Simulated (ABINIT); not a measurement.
Two runs on LiHS (Ama2).

```xyz
6
Lattice="6.1569 0.0000 0.0000 0.0000 2.8092 2.7574 0.0000 -2.8092 2.7574" Properties=species:S:1:pos:R:3 pbc="T T T"
Li    3.0784    0.0000    2.7665
Li    0.0000    0.0000    2.7665
H     1.5392   -2.3889    3.0788
H     4.6177    2.3889    3.0788
S     4.6177    1.4704    4.0647
S     1.5392   -1.4704    4.0647
```

The cell and positions come from the Crystallography Open Database and are kept as given unless a step says otherwise.

The first (ABINIT, G0W0 on PBEsol, norm-conserving files, 2×2×2 mesh, 73 bands, screening to 106.1 eV, Godby-Needs plasmon pole) moved the gap on the mesh from 3.33 eV to 5.47 eV.

Q: What gap does the second give (ABINIT, evGW on PBEsol, norm-conserving files, 2×2×2 mesh, 73 bands, screening to 106.1 eV, Godby-Needs plasmon pole, carried to self-consistency)?

6.21 eV, that is +0.74 eV from the first. Updating W too weakens the screening and widens the gap further.

The 2×2×2 mesh is coarse for this cell, which bears on the long-range parts of exchange and screening.

In the updated screening the q = 0 part is built from Kohn-Sham bands under a rigid shift, the other q from the quasiparticle levels.

Wall times in the study that this comes from, which may hold more runs than are used here (ABINIT, PBEsol, LiHS, 6 atoms, cutoff 33 Ha), all on 8 MPI ranks of Arm Neoverse V1, shared host:

| run | k-mesh | bands | screening cutoff | frequencies | runs | wall time |
| --- | --- | --- | --- | --- | --- | --- |
| SCF | 4×6×6 | – | – | – | 1 | 22 s |
| states at fixed density | 2×2×2 | 79 | – | – | 1 | 14 s |
| screening | 2×2×2 | 73 | 3.9 Ha | plasmon pole | 1 | 6.1 s |
| G0W0 self-energy | 2×2×2 | 73 | 3.9 Ha | plasmon pole | 1 | 3.1 s |
| screening, one cycle | 2×2×2 | 73 | 3.9 Ha | plasmon pole | 6 | 4.2 to 4.8 s each |
| evGW self-energy, one cycle | 2×2×2 | 73 | 3.9 Ha | plasmon pole | 3 | 21 s each |

Each time is that of one step. Some steps read the files of earlier runs, which need not all be listed here.

[Paths, hosts, dates, memory and timing lines, banners, echoed tables and standing remarks are left out of the program output.]

[Logs are printed without paths, hosts, clocks, repeated set-up lines and the standing remarks that a program may print on its own settings, such as how far it seeks lower states.]

[Runs of the session that timed out or met a known fault of the program may be left out.]

[Hosts, paths, dates, database ids (printed as entryN), source tags and the programs' standing remarks are cut or masked in the printed files.]

[G0W0 gaps are taken among the corrected bands and points alone; a level outside them can change the order at an edge.]

[Where the unnamed code stands beside ABINIT at settings called matched, ABINIT's density can come from a denser mesh and the files from another edition; pairs whose starting gaps differed by over 0.03 eV were left out, so agreement reads better than it is.]
